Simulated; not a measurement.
# Optical response of a layer of MnSO (model structure), part 2 of 2

Wanted: the polarisability per area and the absorbance of a MnSO (model structure) sheet. The cell was made here by substitution or stacking, whether or not such a phase is known.

DFT, PBE, plane-wave PAW, default files, scalar-relativistic, independent-particle optical response without local fields.

So far: The starting structure; Relaxation.

### 3. Ground state and bands

First the ground state: is it a metal or has it a gap?

This step: DFT, PBE, plane-wave PAW, default files, scalar-relativistic, ground state.

File input.yaml:

```yaml
crystal:
  lattice:
    - [3.0824248416, 0.0, 0.0]
    - [1.5412124208, 2.6694582181, 0.0]
    - [0.0, 0.0, 28.0851534859]
  atoms:
    - { symbol: Mn, position: [0.6666666667, 0.6666666667, 0.3113270334], spin: 4.0 }
    - { symbol: S, position: [0.0, 0.0, 0.3632468899] }
    - { symbol: O, position: [0.3333333333, 0.3333333333, 0.2812811376] }
  periodic: [true, true, false]
magnetization:
  spin_polarized: true
kpoints:
  mp_grid: { grid: [10, 10, 1] }
  band_path:
    path:
      - [0.0, 0.0, 0.0]
      - [0.0, -0.5, 0.0]
      - [0.33333333, -0.33333333, 0.0]
      - [0.0, 0.0, 0.0]
    npoints: 20
scf:
  occupations: { method: fermi_dirac, width: 0.05 }
  n_extra_bands: 9
hamiltonian:
  xc: pbe
  pseudopotentials: { kind: paw }
output:
  forces: true
  stress: true
  populations: true
  write_bands: true
```

Run with:

```console
$ dft run input.yaml --threads 4 --pin off --max-ram 8192MiB --backend cpu --events-out ev --progress --plain --runs-dir out
```

Numbers of over 12 decimals in the logs are rounded to 6 here.

Log:

```text
[...]
Crystal: 3 atoms, lattice volume = 231.096 Å³
Basis set: ecut = 420 eV, 4461 PW (Γ), exchange–correlation on 48×48×384 points (8 copies of the dense FFT grid, shifted against one another)
Bands: 23, of which v1, the nominal top of the filled ones, is band 14 counted from 1 (13 counted from 0)
Symmetry: 6 space group operations
[...]
k-points: 14 of 100 (time reversal used)
[...]
Starting moments: Σ|m| = 4 μB on 1 of 3 sites
[...]
SCF iter   1: F=—  HF=-5371.355819 eV  |F-HF|=—  |Δ(HF+E_count)|=         —  Δρ=4.42e-2 (↑4.42e-2 ↓2.50e-2)  dr2=9.79e0  dr2_m=7.54e-1  M=3.000 μB ∫|m|=3.361 μB  β_m=0.30  ethr=3.10e-3  ⟨swp⟩=13.5  Hψ=5445  notcnv=0  defer=9
[...]
SCF iter  16: F=-5368.878865 eV  HF=-5368.878865 eV  |F-HF|=6.04e-10  |Δ(HF+E_count)|=  7.30e-10  Δρ=3.06e-7 (↑1.52e-7 ↓3.06e-7)  dr2=6.65e-10  dr2_m=3.45e-11  M=3.001 μB ∫|m|=3.208 μB  ethr=3.41e-12  ⟨swp⟩=15.2  Hψ=4558  notcnv=0
SCF 1 converged in 16 iterations: F = -5368.878865 eV  dr2 = 6.65e-10
[...]
NSCF: frozen V_eff on 61 k-points
SCF converged after 16 iterations
Magnetization: 3.0011 μB (15.0005 up, 11.9995 down)
Absolute magnetization: 3.2077 μB (∫|ρ↑−ρ↓|, with the PAW one-centre terms)
[...]
Per-site moments (μB) at R_I (Å): [(2.513975, 0.812446), (-0.068248, 0.949054), (0.170944, 0.812446)]
Free energy (F): -5368.878865 eV
[...]
Internal energy: -5368.878365 eV  (E = F + TS)
E sigma→0 (E₀):  -5368.878615 eV
Entropy (-TS):   -0.000500 eV (-0.167 meV/atom)
Fermi energy:    -6.061220 eV
[...]
--- Forces (eV/Å), atoms counted from 1 ---
  atom   1  Mn     0.00000000    -0.00000000     0.00185984
  atom   2  S      0.00000000    -0.00000000    -0.00042927
  atom   3  O      0.00000000    -0.00000000    -0.00143973
  max |Σ_I F_I| component: 9.16e-6 eV/Å
--- 2D stress c σ (N/m, compression-positive) ---
       -0.010445       0.000000       0.000000
        0.000000      -0.010445       0.000000
        0.000000       0.000000       0.000000
  P = ½ c Tr σ = -0.0104 N/m
--- Band table (eV; the first three rows and the last of 28) ---
  k-point 0 ↑: bands = [... 10 lower, -8.6441, -8.6441, -6.8793, -6.3952, -6.3952, -3.6062, -3.6062, -1.3620, ... 5 higher]
  k-point 1 ↑: bands = [... 10 lower, -8.7544, -8.5522, -7.1895, -6.4018, -6.3993, -4.1364, -3.7293, -1.1096, ... 5 higher]
  k-point 2 ↑: bands = [... 10 lower, -8.9705, -8.3853, -7.5591, -6.5382, -6.4663, -5.0241, -3.9534, -0.4389, ... 5 higher]
  k-point 13 ↓: bands = [... 10 lower, -8.8801, -8.5166, -5.0994, -4.8655, -4.4922, -4.1472, -2.7345, 1.7998, ... 5 higher]
  the weakly bound empty levels are not read free of the cell's end (no_gap_told)
--- Löwdin populations: 3 sites ---
  site symbol       q [e]    m [muB]
     0     Mn     13.8904     2.8560
     1      S      6.2406    -0.0953
     2      O      6.7047     0.2266
  spilling = 0.006086 (of n_electrons = 27.000000)
```

Run time: 6.8 s. Hardware: 4 threads of Intel Xeon 6975P-C (Granite Rapids), shared host; peak memory 0.73 GiB.

The column dr2 measures how far the density is from self-consistency, as an energy; F and HF (Harris–Foulkes) agree once it is small.

This step gave:

| Quantity | Value |
| --- | --- |
| free energy | -5368.8789 eV |
| Fermi energy | -6.061 eV |
| gap by band count | 0.3891 eV |
| magnetization | 3.001 μB |
| absolute magnetization | 3.208 μB |
| site moments | 2.514, -0.06825, 0.1709 μB |
| electrons | 27 |
| symmetry operations | 6 |
| gap on the path | 0.3143 eV |

There is a gap, 0.31 eV on the path, so no carriers' term is needed.

Both spins together. The electronic bands at the labelled points (eV, zero at the Fermi level; v1 is the highest filled band, c1 the lowest empty one):

```
  point     v4     v3     v2     v1    c1    c2    c3    c4
      Γ  -0.33  -0.33  -0.18  -0.18  0.56  0.56  1.52  2.46
halfway  -1.55  -1.45  -0.64  -0.57  0.69  0.83  1.44  1.74
      M  -1.95  -1.83  -1.74  -1.36  0.79  1.28  1.44  1.50
halfway  -2.42  -2.07  -1.83  -0.94  0.75  0.90  1.23  1.71
      K  -2.46  -1.86  -1.75  -1.01  0.14  1.04  1.15  1.49
halfway  -1.74  -1.57  -1.12  -0.38  0.84  1.18  1.28  1.39
      Γ  -0.33  -0.33  -0.18  -0.18  0.56  0.56  1.52  2.46
```

### 4. Spectrum

The spectrum is a sum over vertical transitions between filled and empty bands at the fixed density, so many empty bands are needed.

This step: DFT, PBE, plane-wave PAW, default files, scalar-relativistic, independent-particle optical response without local fields.

input.yaml, the sections that differ from step 3:

```yaml
kpoints:
  mp_grid: { grid: [10, 10, 1] }
scf:
  occupations: { method: gaussian, width: 0.02 }
output:
  optics:
    e_range: [0, 10]
    de: 0.05
    sigma: 0.05
    nscf_kmesh: { grid: [18, 18, 1] }
    bands: { spectra_wanted_up_to: 10 }
# crystal, magnetization, hamiltonian: as in step 3
```

Log:

```text
[...]
Crystal: 3 atoms, lattice volume = 231.096 Å³
Basis set: ecut = 420 eV, 4461 PW (Γ)
Bands: 20, of which v1, the nominal top of the filled ones, is band 14 counted from 1 (13 counted from 0)
Symmetry: 6 space group operations
[...]
k-points: 14 of 100 (time reversal used)
[...]
Starting moments: Σ|m| = 4 μB on 1 of 3 sites
[...]
SCF iter   1: F=—  HF=-5371.351892 eV  |F-HF|=—  |Δ(HF+E_count)|=         —  Δρ=4.40e-2 (↑4.40e-2 ↓2.50e-2)  dr2=9.74e0  dr2_m=7.49e-1  M=3.000 μB ∫|m|=3.364 μB  β_m=0.30  ethr=3.10e-3  ⟨swp⟩=14.6  Hψ=5012  notcnv=0
[...]
SCF iter   2: F=—  HF=-5369.300013 eV  |F-HF|=—  |Δ(HF+E_count)|=    2.05e0  Δρ=2.56e-2 (↑2.46e-2 ↓2.56e-2)  dr2=1.22e1  dr2_m=2.71e-1  M=3.000 μB ∫|m|=3.177 μB  β_m=0.24  ethr=3.10e-3  ⟨swp⟩=5.2  Hψ=1801  notcnv=0  defer=52
[...]
spin=Collinear: LDOS preconditioning applied to the charge; magnetization (m = ρ↑ − ρ↓) channel mixes plain (no charge-response kernel on spin).
SCF iter   3: F=—  HF=-5369.010051 eV  |F-HF|=—  |Δ(HF+E_count)|=   2.90e-1  Δρ=1.97e-2 (↑1.97e-2 ↓9.24e-3)  dr2=8.63e-1  dr2_m=3.22e-1  M=3.000 μB ∫|m|=3.260 μB  β_m=0.31  ethr=3.10e-3  ⟨swp⟩=4.2  Hψ=1625  notcnv=0  defer=55
[...]
SCF iter  20: F=-5368.878778 eV  HF=-5368.878778 eV  |F-HF|=2.18e-11  |Δ(HF+E_count)|=  1.18e-11  Δρ=1.07e-8 (↑1.07e-8 ↓4.13e-9)  dr2=2.69e-13  dr2_m=3.66e-14  M=3.000 μB ∫|m|=3.207 μB  ethr=1.00e-12  ⟨swp⟩=15.1  Hψ=3351  notcnv=0
SCF 1 converged in 20 iterations: F = -5368.878778 eV  dr2 = 2.69e-13
[...]
output.optics: what the bands over the 33 summed would add to eps1, eps2 and the energy-loss function is held between a lower and an upper bound (10 Lanczos steps). eps1, eps2 and their loss function (loss_summed_bands) are given on every row as the summed bands alone make them. Along an axis, on a row where the two bounds hold the loss function to about 1 % of the greater of itself and 0.5 % of |1/eps|, its cell (loss_completed) is given, with the completed eps1 and eps2 that it is formed of (a cell that is left empty reads nan in the table and null in the record). The two bounds hold it so along every axis on all 201 rows up to 10.000 eV. [rest of the remark cut]
SCF converged after 20 iterations
Magnetization: 3.0000 μB (15.0000 up, 12.0000 down)
Absolute magnetization: 3.2071 μB (∫|ρ↑−ρ↓|, with the PAW one-centre terms)
[...]
Per-site moments (μB) at R_I (Å): [(2.513274, 0.812446), (-0.068402, 0.949054), (0.170959, 0.812446)]
Free energy (F): -5368.878778 eV
[...]
Internal energy: -5368.878778 eV  (E = F + TS)
E sigma→0 (E₀):  -5368.878778 eV
Fermi energy:    -6.046586 eV
[...]
--- Band table (eV; the first three rows and the last of 28) ---
  k-point 0 ↑: bands = [... 10 lower, -8.6437, -8.6437, -6.8791, -6.3947, -6.3947, -3.6057, -3.6057, -1.3589 (-1.3594°), ... 2 higher]
  k-point 1 ↑: bands = [... 10 lower, -8.7541, -8.5519, -7.1892, -6.4014, -6.3990, -4.1359, -3.7288, -1.1066 (-1.1072°), ... 2 higher]
  k-point 2 ↑: bands = [... 10 lower, -8.9701, -8.3850, -7.5588, -6.5379, -6.4660, -5.0236, -3.9529, -0.4358 (-0.4366°), ... 2 higher]
  k-point 13 ↓: bands = [... 10 lower, -8.8800, -8.5164, -5.0996, -4.8656, -4.4928, -4.1475, -2.7350, 1.8001, ... 2 higher]
  ° read free of the cell's end (the report's vacuum.weakly_bound_levels)
```

Run time: 24 s. Hardware: 4 threads; peak memory 1.2 GiB.

This step gave:

```
magnetization                                         : 3 μB
absolute magnetization                                : 3.207 μB
site moments                                          : 2.513, -0.06840, 0.1710 μB
static polarisability along x                         : 7.491 Å
onset (0.5 % absorbance, or the direct gap if higher) : 0.7407 eV
strongest absorbance peak                             : 3.954 eV
peak absorbance                                       : 16.03 %
least direct gap on the mesh                          : 0.7407 eV
bands summed                                          : 33
spectra valid up to                                   : 14.02 eV
program's estimate of the k-sum error in Im epsilon   : 0.06 %
electrons in the f-sum                                : 11.66
```

The absorbance of the free sheet, E ∥ x or y has structure finer than the step of the table below, so its rows give means over 0.25 eV, whole bins alone (the curve runs from 0 to 10 eV). Peaks (eV: height): 1.500: 9.24, 2.750: 11.7, 3.350: 13.2, 3.650: 11.0, 3.950: 16.0, 4.700: 11.8, 6.250: 6.84.

Absorbance of the free sheet, E ∥ x or y against photon energy; means over each step:

photon energy (eV), absorbance of the free sheet, E ∥ x or y (%) and a bar:
```
     0.50        0.0 
     0.75        1.1 ##
     1.00        2.1 #####
     1.25        4.1 #########
     1.50        8.1 ##################
     1.75        6.7 ###############
     2.00        6.6 ###############
     2.25        6.4 ##############
     2.50        9.5 #####################
     2.75       10.7 ########################
     3.00        6.4 ##############
     3.25       10.7 ########################
     3.50       10.2 #######################
     3.75        9.1 ####################
     4.00       13.5 ##############################
     4.25       11.0 ########################
     4.50       10.2 #######################
     4.75       10.7 ########################
     5.00        8.8 ###################
     5.25        6.4 ##############
     5.50        5.0 ###########
     5.75        5.2 ############
     6.00        5.8 #############
     6.25        6.4 ##############
     6.50        5.9 #############
     6.75        5.3 ############
     7.00        5.0 ###########
     7.25        3.1 #######
     7.50        3.3 #######
     7.75        3.0 #######
     8.00        2.5 ######
     8.25        1.7 ####
     8.50        2.1 #####
     8.75        3.9 #########
     9.00        4.3 ##########
     9.25        6.4 ##############
     9.50        9.4 #####################
     9.75        8.6 ###################
```

The Im polarisability per area, E ∥ x or y has structure finer than the step of the table below, so its rows give means over 0.5 eV, whole bins alone (the curve runs from 0 to 10 eV). Peaks (eV: height): 1.45: 10.7, 2.70: 7.58, 3.35: 7.17, 3.65: 5.31, 3.95: 7.65.

Im polarisability per area, E ∥ x or y against photon energy; means over each step:

```
photon energy (eV)  Im polarisability per area, E ∥ x or y (Å)
               0.5                                       0.189
               1.0                                        3.49
               1.5                                        7.94
               2.0                                        5.58
               2.5                                        6.45
               3.0                                        4.59
               3.5                                        5.37
               4.0                                        5.33
               4.5                                        4.15
               5.0                                        3.01
               5.5                                        1.54
               6.0                                        1.66
               6.5                                        1.48
               7.0                                        1.13
               7.5                                       0.686
               8.0                                       0.495
               8.5                                       0.425
               9.0                                       0.846
               9.5                                        1.59
```

Table of Re polarisability per area, E ∥ x or y by photon energy:

```
photon energy (eV)  Re polarisability per area, E ∥ x or y (Å)
              0.00                                        7.49
              0.25                                        7.67
              0.50                                        8.39
              0.75                                        11.5
              1.00                                        8.42
              1.25                                        10.7
              1.50                                        4.31
              1.75                                        4.23
              2.00                                        2.51
              2.25                                        3.90
              2.50                                        3.83
              2.75                                       0.491
              3.00                                       0.449
              3.25                                        2.86
              3.50                                      -0.611
              3.75                                       0.596
              4.00                                       -1.12
              4.25                                       -1.28
              4.50                                       -1.03
              4.75                                       -2.09
              5.00                                       -1.85
              5.25                                       -2.12
              5.50                                       -1.45
              5.75                                      -0.753
              6.00                                      -0.696
              6.25                                      -0.869
              6.50                                       -1.05
              6.75                                      -0.714
              7.00                                       -1.20
              7.25                                      -0.814
              7.50                                      -0.350
              7.75                                      -0.461
              8.00                                      -0.300
              8.25                                      -0.104
              8.50                                       0.402
              8.75                                       0.577
              9.00                                       0.657
              9.25                                       0.896
              9.50                                       0.565
              9.75                                       0.262
             10.00                                       0.110
```

### 5. Summary of results

```json
{
 "gap on the path": "0.314 eV",
 "static polarisability along x": "7.49 Å",
 "onset (0.5 % absorbance, or the direct gap if higher)": "0.741 eV",
 "strongest absorbance peak": "3.95 eV",
 "peak absorbance": "16.0 %"
}
```

**Reading.** At this level (PBE, independent particles) the MnSO sheet has a static in-plane polarisability of 7.49 Å and absorbs 6.2 % of green light at normal incidence. In the base run the highest peak of the absorbance is 16.0 % of normally incident light, at 3.95 eV (E ∥ x, up to 10 eV). Excitons and phonon-assisted transitions are missing, and so are local fields; PBE gaps are as a rule too small, which pulls the onset down and the polarisability up. In the base run ε includes the program's bounded estimate of what the bands above those summed add. The magnetic state comes from one start and need not be the lowest. In the base run the cell is 28.1 Å high, and the in-plane polarisability is (ε − 1) times that height over 4π; a run in another cell uses its own height.

[Logs are printed without paths, hosts, clocks, repeated set-up lines and the standing remarks that a program may print on its own settings, such as how far it seeks lower states.]

[Hosts, paths, dates, database ids (printed as entryN), source tags and the programs' standing remarks are cut or masked in the printed files.]
